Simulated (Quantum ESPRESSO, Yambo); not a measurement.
Planning a run of Yambo 5.3.0 on FeS2 (Marcasite). The input:

```
HF_and_locXC
gw0
dyson
ppa
em1d
rim_cut
RandQpts= 1000000
RandGvec= 1 RL
EXXRLvcs= 82 Ry
VXCRLvcs= 328 Ry
Chimod= "HARTREE"
% BndsRnXp
 1 | 113 |
%
NGsBlkXp= 7 Ry
% LongDrXp
 1 | 1 | 1 |
%
% GbndRnge
 1 | 113 |
%
DysSolver= "n"
ExtendOut
PPAPntXp= 27.21138 eV
% QPkrange
 1 | 18 | 19 | 36 |
%
GfnQPdb= "E < ./gw1/ndb.QP"
```

The database entry behind the starting cell differs from later determinations by our own check (an axis about 0.6 % short against later determinations), so it need not match the best structure at ambient conditions.

```sh
OMP_NUM_THREADS=1 mpirun -n 4 yambo -F gw2.in -J gw2,gw1_W -C gw2 > gw2.log
```

The stored states that it reads are on a 4×2×4 mesh. The structure is orthorhombic, space group Pnnm (No. 58). The conventional cell has a = 4.440 Å, b = 5.390 Å, c = 3.370 Å, α = 90.00°, β = 90.00°, γ = 90.00°. Nearest to Fe lie 6 S at 2.21 to 2.24 Å. S has 3 Fe at 2.21 to 2.24 Å and 1 S at 2.25 Å nearest. Farther neighbours and most contacts between anions are not listed.

How long will it take on 4 MPI ranks of Arm Neoverse V1, shared host, and how much memory?

It took 10 min; on shared hardware allow 5.1 min to 20 min. Peak host memory was 4.1 GiB.

The screening grows as filled bands × empty bands × pairs of k points, times the square of the screening basis for the matrix.

[Paths, hosts, dates, memory and timing lines, banners, echoed tables and standing remarks are left out of the program output.]

[Logs are printed without paths, hosts, clocks, repeated set-up lines and the standing remarks that a program may print on its own settings, such as how far it seeks lower states.]

[Runs of the session that timed out or met a known fault of the program may be left out.]

[Hosts, paths, dates, database ids (printed as entryN), source tags and the programs' standing remarks are cut or masked in the printed files.]

[This study's Quantum ESPRESSO runs used version 7.5.]
